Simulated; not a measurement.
## Optical spectrum of Te2Pd (model structure), level by level

Settings are changed, step by step, from a base run on Te2Pd (model structure). The structure is a model built here, which may or may not match a known phase.

Calculated with an electronic-structure code; DFT, PBE, plane-wave PAW, default files, scalar-relativistic, independent-particle optical response without local fields.

**1. The starting structure**

The cell holds 3 atoms: 2 Te and 1 Pd. Its edges and angles: a = 4.036 Å, b = 4.036 Å, c = 29.035 Å, α = 90.0°, β = 90.0°, γ = 120.0°. All Pt replaced by Pd in a single layer of Te2Pt. Vacuum lies along c. The height across the vacuum is the one that the program set for its solve, not the one typed.

**2. Relaxation**

Spectra hang on bond lengths, so the cell is first brought to its minimum.

This step: DFT, PBE, plane-wave PAW, default files, scalar-relativistic, relaxation.

input.yaml reads:

```yaml
crystal:
  lattice:
    - [4.03627913, 0.0, 0.0]
    - [-2.01813956, 3.49552026, 0.0]
    - [0.0, 0.0, 18.6005]
  atoms:
    - { symbol: Te, position: [0.0, 0.0, 0.57036214] }
    - { symbol: Te, position: [0.66666667, 0.33333333, 0.42963786] }
    - { symbol: Pd, position: [0.33333333, 0.66666667, 0.5] }
  periodic: [true, true, false]
kpoints:
  mp_grid: { grid: [8, 8, 1] }
scf:
  occupations: { method: fermi_dirac, width: 0.05 }
hamiltonian:
  xc: pbe
  pseudopotentials: { kind: paw }
output:
  forces: true
  stress: true
relax:
  f_tol: 0.02
  max_steps: 50
  cell: {}
```

On the command line:

```sh
$ dft run input.yaml --threads 4 --pin off --max-ram 8192MiB --backend cpu --events-out ev --progress --plain --runs-dir out
```

Numbers of over 12 decimals in the logs are rounded to 6 here.

Log:

```text
[...]
F+E_penalty+E_count = -20933.49631088 eV   max|allowed force component| = 8.044e-3 eV/Å   (the final SCF, on the basis selected at the relaxed cell)
  cell:  # Å, volume = 407.9720 Å³
    - [4.027989, -2.8808224408096205e-9, 0]
    - [-2.013995, 3.488341, 0]
    - [0, 0, 29.03508394028]
  atoms:
    - { symbol: Te, position: [-2.78387222171029e-19, -3.8028401757460645e-19, 0.367860] }
    - { symbol: Te, position: [0.666667, 0.333333, 0.272761] }
    - { symbol: Pd, position: [0.333333, 0.666667, 0.320311] }
[key lines of the parts left out:]
SCF converged after 6 iterations
Free energy (F): -20933.496311 eV
Fermi energy:    -4.505375 eV
P = ½ c Tr σ = -0.0394 N/m
```

Wall time 15 s (4 threads of AMD EPYC 7R43, shared host); peak memory 0.78 GiB.

With the open boundary the program solves in a cell lengthened to 29.0 Å along the normal; volumes below are of that cell.

Relaxation path:

```tsv
step	energy less that of the first step (eV)	largest force component (eV/Å)	volume (Å³)
1	0.0000	0.5922	409.65
2	0.0795	0.8673	408.98
3	-0.0374	0.1009	408.04
4	-0.0387	0.0081	407.97
5*	-0.0386	0.0080	407.97
```

Relaxation steps marked * repeat the geometry before them on a plane-wave basis chosen anew for their cell, so energy and pressure can jump there. Relaxation step 2 was tried and not accepted.

Forces are held to the 12 operations that the run works with; a distortion that breaks them can't arise in this run.

```tsv
cell as run	before	after	change
a (Å)	4.036	4.028	-0.2 %
b (Å)	4.036	4.028	-0.2 %
```

The atoms that moved most (Å, along periodic axes as changes of fractional coordinates times the final cell, across vacuum about the mean position):

```tsv
atom	dx	dy	dz	length
Te1	0.000	0.000	0.072	0.072
Te2	0.000	0.000	-0.072	0.072
```

Final coordinates:

```xyz
3
Lattice="4.0280 0.0000 0.0000 -2.0140 3.4883 0.0000 0.0000 0.0000 29.0351" Properties=species:S:1:pos:R:3
Te    0.0000    0.0000   10.6809
Te    2.0140    1.1628    7.9196
Pd    0.0000    2.3256    9.3003
```

The relaxation ends with a largest force component of 0.0080 eV/Å.

**3. Spectrum**

The spectrum is a sum over vertical transitions between filled and empty bands at the fixed density, so many empty bands are needed.

This step: DFT, PBE, plane-wave PAW, default files, scalar-relativistic, independent-particle optical response without local fields.

input.yaml reads:

```yaml
crystal:
  lattice:
    - [4.0279891935, -2.9e-09, 0.0]
    - [-2.0139945942, 3.4883409692, 0.0]
    - [0.0, 0.0, 17.76]
  atoms:
    - { symbol: Te, position: [0.0, 0.0, 0.5777370547] }
    - { symbol: Te, position: [0.6666666667, 0.3333333333, 0.4222629453] }
    - { symbol: Pd, position: [0.3333333333, 0.6666666667, 0.5] }
kpoints:
  mp_grid: { grid: [8, 8, 1] }
scf:
  occupations: { method: gaussian, width: 0.02 }
hamiltonian:
  xc: pbe
  pseudopotentials: { kind: paw }
output:
  optics:
    e_range: [0, 10]
    de: 0.05
    sigma: 0.1
    nscf_kmesh: { grid: [15, 15, 1] }
    bands: { spectra_wanted_up_to: 10 }
```

Log:

```text
[...]
Crystal: 3 atoms, lattice volume = 249.546 Å³
Basis set: ecut = 420 eV, 4895 PW (Γ)
Bands: 30, of which v1, the nominal top of the filled ones, is band 25 counted from 1 (24 counted from 0)
[...]
k-points: 10 of 64
[...]
SCF 1 converged in 10 iterations: F = -20933.495711 eV  dr2 = 2.56e-12
[...]
SCF converged after 10 iterations
Free energy (F): -20933.495711 eV
[...]
Fermi energy:    0.628612 eV
[...]
(head of the table of spectra)
# eps_inf(xx yy zz) = 17.202800 17.202800 4.578611
# eps_inf_bands = all
# eps_inf_summed_bands(xx yy zz) = 17.123200 17.123200 4.496656
# eps_inf_completed(xx yy zz) = 17.202800 17.202800 4.578611
# k_sum = mesh_cells
# eps2_relative_error = 0.0006
# eps_inf_relative_error = 0.0038
# f_sum_n_eff(xx yy zz) = 19.521536 19.521536 19.244907 of n_electrons = 50.000000
# f_sum_n_eff_momentum_only(xx yy zz) = 13.708310 13.708310 13.545410
# n_bands = 55
# n_bands_set_by = photon_energy
# valid_up_to_ev = 14.446102
# evaluated_top_ev = 102.100000
# all_electron_strengths = true
# band_completion = completed
# lanczos_steps = 10
# wanted_up_to_ev = 10.000000
# change_inside_cells = 0.0008 (estimated)
```

Run time: 43 s. Hardware: 4 threads; peak memory 1.2 GiB.

This step gave:

* static polarisability along x: 22.90 Å
* onset (0.5 % absorbance, or the direct gap if higher): 0.5532 eV
* strongest absorbance peak: 1.028 eV
* peak absorbance: 17.76 %
* least direct gap on the mesh: 0.5532 eV
* bands summed: 55
* spectra valid up to: 14.45 eV
* program's estimate of the k-sum error in Im epsilon: 0.06 %
* electrons in the f-sum: 19.52

The absorbance of the free sheet, E ∥ x or y has structure finer than the step of the table below, so its rows give means over 0.25 eV, whole bins alone (the curve runs from 0 to 10 eV). Peaks (eV: height): 1.050: 17.7, 2.250: 11.7, 3.000: 12.5, 5.650: 15.0, 6.150: 12.5, 8.750: 9.79, 9.750: 11.8.

The absorbance of the free sheet, E ∥ x or y by photon energy; means over each step:

```tsv
photon energy (eV)	absorbance of the free sheet, E ∥ x or y (%)
0.25	0.00975
0.50	3.24
0.75	10.9
1.00	16.7
1.25	13.9
1.50	11.6
1.75	11.3
2.00	9.39
2.25	11.1
2.50	10.2
2.75	8.22
3.00	11.3
3.25	4.77
3.50	2.70
3.75	3.13
4.00	5.12
4.25	5.58
4.50	2.16
4.75	3.97
5.00	6.41
5.25	11.1
5.50	13.3
5.75	13.1
6.00	11.1
6.25	11.3
6.50	9.25
6.75	8.90
7.00	9.32
7.25	7.71
7.50	6.75
7.75	6.56
8.00	5.89
8.25	6.27
8.50	7.92
8.75	9.42
9.00	7.91
9.25	7.81
9.50	10.3
9.75	11.5
```

**4. Functional PBEsol**

Another local or semilocal functional on the same cell shows how much of the result is the choice of functional.

This step: DFT, PBEsol, plane-wave PAW, default files, scalar-relativistic, independent-particle optical response without local fields.

Edit input.yaml of step 3 so:

```diff
@@ -14,3 +14,3 @@
 hamiltonian:
-  xc: pbe
+  xc: pbesol
   pseudopotentials: { kind: paw }
```

Log:

```text
[...]
Crystal: 3 atoms, lattice volume = 249.546 Å³
Basis set: ecut = 420 eV, 4895 PW (Γ)
Bands: 30, of which v1, the nominal top of the filled ones, is band 25 counted from 1 (24 counted from 0)
[...]
k-points: 10 of 64
[...]
SCF 1 converged in 10 iterations: F = -20710.272758 eV  dr2 = 4.12e-12
[...]
SCF converged after 10 iterations
Free energy (F): -20710.272758 eV
[...]
Fermi energy:    0.542427 eV
[...]
(head of the table of spectra)
# eps_inf(xx yy zz) = 17.724661 17.724661 4.561794
# eps_inf_bands = all
# eps_inf_summed_bands(xx yy zz) = 17.645230 17.645230 4.480114
# eps_inf_completed(xx yy zz) = 17.724661 17.724661 4.561794
# k_sum = mesh_cells
# eps2_relative_error = 0.0007
# eps_inf_relative_error = 0.0038
# f_sum_n_eff(xx yy zz) = 19.592351 19.592351 19.325246 of n_electrons = 50.000000
# f_sum_n_eff_momentum_only(xx yy zz) = 13.751634 13.751634 13.590932
# n_bands = 55
# n_bands_set_by = photon_energy
# valid_up_to_ev = 14.486212
# evaluated_top_ev = 102.100000
# all_electron_strengths = true
# band_completion = completed
# lanczos_steps = 10
# wanted_up_to_ev = 10.000000
# change_inside_cells = 0.0007 (estimated)
```

It took 43 s on 4 threads; peak memory 1.2 GiB.

Read-outs, printed or worked out from the files:

```
static polarisability along x                         : 23.64 Å
onset (0.5 % absorbance, or the direct gap if higher) : 0.5361 eV
strongest absorbance peak                             : 1.014 eV
peak absorbance                                       : 17.83 %
least direct gap on the mesh                          : 0.5361 eV
spectra valid up to                                   : 14.49 eV
program's estimate of the k-sum error in Im epsilon   : 0.07 %
electrons in the f-sum                                : 19.59
```

The absorbance of the free sheet has structure finer than the step of the table below, so its rows give means over 0.5 eV, whole bins alone (the curve runs from 0 to 10 eV). Peaks (eV: height): base run 1.05: 17.7, 2.25: 11.7, 3.00: 12.5, 5.65: 15.0, 6.15: 12.5, 8.75: 9.79, 9.75: 11.8; functional PBEsol 1.00: 17.8, 2.25: 11.7, 3.00: 12.5, 4.15: 7.90, 5.60: 15.2, 8.75: 9.66, 9.75: 11.8.

The runs together. Absorbance of the free sheet against photon energy; means over each step:

```tsv
photon energy (eV)	base run (%)	functional PBEsol (%)
0.5	4.04	4.39
1.0	15.2	15.2
1.5	12.0	11.9
2.0	9.95	9.95
2.5	9.89	9.80
3.0	9.40	9.44
3.5	2.81	2.85
4.0	5.19	5.30
4.5	2.92	2.94
5.0	6.89	7.39
5.5	13.3	13.8
6.0	11.5	11.4
6.5	9.42	9.32
7.0	9.03	8.87
7.5	6.86	6.71
8.0	6.11	6.17
8.5	7.86	7.92
9.0	8.15	8.05
9.5	10.1	10.2
```

The static polarisability goes from 22.9 to 23.6 Å, the least direct gap goes from 0.553 to 0.536 eV, the onset goes from 0.553 to 0.536 eV and the strongest peak goes from 1.03 to 1.01 eV, at about the same cost.

**5. Spin-orbit coupling**

Spin-orbit coupling splits p, d and f bands, most on heavy atoms, and doubles the states to solve for.

This step: DFT, PBE, plane-wave PAW, default files, with spin-orbit coupling, independent-particle optical response without local fields.

Edit input.yaml of step 4 so:

```diff
@@ -14,4 +14,7 @@
 hamiltonian:
-  xc: pbesol
-  pseudopotentials: { kind: paw }
+  xc: pbe
+  pseudopotentials: { kind: paw_fr }
+magnetization:
+  noncollinear: true
+  spin_orbit: true
 output:
```

Log:

```text
[...]
Crystal: 3 atoms, lattice volume = 249.546 Å³
Basis set: ecut = 420 eV, 4895 PW (Γ)
Bands: 60, of which v1, the nominal top of the filled ones, is band 50 counted from 1 (49 counted from 0)
[...]
k-points: 10 of 64
[...]
SCF 1 converged in 13 iterations: F = -20940.999579 eV  dr2 = 8.39e-13
[...]
SCF converged after 13 iterations
Magnetization: |M| = 0.0000 μB,  M = (+0.0000, +0.0000, +0.0000) μB
[...]
Free energy (F): -20940.999579 eV
[...]
Fermi energy:    0.769704 eV
[...]
(head of the table of spectra)
# intraband_term = drude
# n_periodic_directions = 2
# eps1_interband_at_0(xx yy zz xy xz yz) = 17.591859 17.591859 4.438308 0.000000 0.000000 -0.000000
# eps1_interband_at_0_completed(xx yy zz) = 17.668955 17.668955 4.517607
# k_sum = mesh_cells
# eps2_relative_error = 0.0005
# drude_weight_relative_error = 0.0074
# eps1_interband_at_0_relative_error = 0.0109
# f_sum_interband_n_eff(xx yy zz) = 19.684362 19.684362 19.515623
# f_sum_interband_n_eff_momentum_only(xx yy zz) = 13.770767 13.770767 13.659595
# fermi_ev = 0.755580
# fermi_mp_grid = 15 15 1
# fermi_mp_shift = 0 0 0
# occupation_method = gaussian
# smearing_width_ev = 2e-2
# drude_damping_ev = 0e0
# drude_plasma_energy_squared_ev2(xx yy zz xy xz yz) = 0.478774 0.478774 0.000000 -0.000000 0.000000 0.000000
# drude_plasma_energy_ev(xx yy zz) = 0.691935 0.691935 0.000000
# f_sum_intraband_n_eff(xx yy zz) = 0.086650 0.086650 0.000000
# f_sum_n_eff(xx yy zz) = 19.771012 19.771012 19.515623 of n_electrons = 50.000000
```

It took 12 min on 4 threads; peak memory 2.6 GiB.

Numbers from this step:

| Item | Value |
| --- | --- |
| strongest absorbance peak | 1.078 eV |
| peak absorbance | 19.20 % |
| bands summed | 113 |
| spectra valid up to | 14.62 eV |
| program's estimate of the k-sum error in Im epsilon | 0.05 % |
| electrons in the f-sum | 19.77 |

Bands touch or overlap by little at this level, so the carriers are few and their weight hangs on smearing, mesh and functional.

The runs together. Table of absorbance of the free sheet by photon energy; read off at these points:

```tsv
photon energy (eV)	base run (%)	spin-orbit coupling (%)
0.250	5.8e-5	-
0.500	2.31	5.23
0.750	10.5	8.80
1.000	17.6	17.2
1.050	17.7	18.9
1.100	16.9	19.0
1.250	13.9	13.3
1.500	11.1	10.00
1.650	12.8	10.5
1.750	11.3	9.47
2.000	9.16	9.87
2.250	11.7	11.7
2.500	10.7	10.1
2.750	7.71	7.33
3.000	12.5	10.3
3.250	3.87	4.81
3.500	2.73	3.75
3.750	3.01	3.33
4.000	4.76	5.17
4.250	6.04	4.48
4.500	1.84	2.24
4.750	3.98	4.92
5.000	6.14	8.46
5.250	11.6	9.81
5.500	13.1	10.5
5.650	15.0	11.6
5.750	13.3	13.8
5.850	11.0	14.8
6.000	10.7	12.1
6.150	12.5	10.9
6.250	11.2	10.8
6.500	9.15	8.59
6.750	8.64	9.38
7.000	9.30	8.69
7.250	7.72	7.03
7.500	6.81	7.54
7.750	6.81	6.64
8.000	5.60	5.56
8.250	5.98	7.28
8.500	8.03	8.21
8.750	9.79	8.91
9.000	7.76	7.22
9.250	7.52	8.60
9.500	10.4	10.4
9.750	11.8	9.96
10.000	8.44	8.31
```

The strongest peak goes from 1.03 to 1.08 eV, at 16 times the base run's time.

**6. Cost and result**

Times are for 4 threads of AMD EPYC 7R43, shared host. The series side by side:

```tsv
no.	run	strongest absorbance peak (eV)	time	memory (GiB)
1	spectrum	1.028	43 s	1.2
2	functional PBEsol	1.014	43 s	1.2
3	spin-orbit coupling	1.078	12 min	2.6
```

**7. Outcome**

```
static polarisability along x                         : 22.9 Å
onset (0.5 % absorbance, or the direct gap if higher) : 0.553 eV
strongest absorbance peak                             : 1.03 eV
peak absorbance                                       : 17.8 %
```

What this shows: The static polarisability moves in “functional PBEsol” (+3 %). Lines 0.1 eV wide carry a tail of absorption under the direct gap, past the threshold already at 0.43 eV. Excitons and phonon-assisted transitions are missing, and so are local fields; PBE gaps are as a rule too small, which pulls the onset down and the polarisability up. In the base run ε includes the program's bounded estimate of what the bands above those summed add. Spin-orbit coupling is left out of the base run although heavy atoms are present. In the base run the cell is 17.8 Å high, and the in-plane polarisability is (ε − 1) times that height over 4π; a run in another cell uses its own height.

[Logs are printed without paths, hosts, clocks, repeated set-up lines and the standing remarks that a program may print on its own settings, such as how far it seeks lower states.]

[Hosts, paths, dates, database ids (printed as entryN), source tags and the programs' standing remarks are cut or masked in the printed files.]
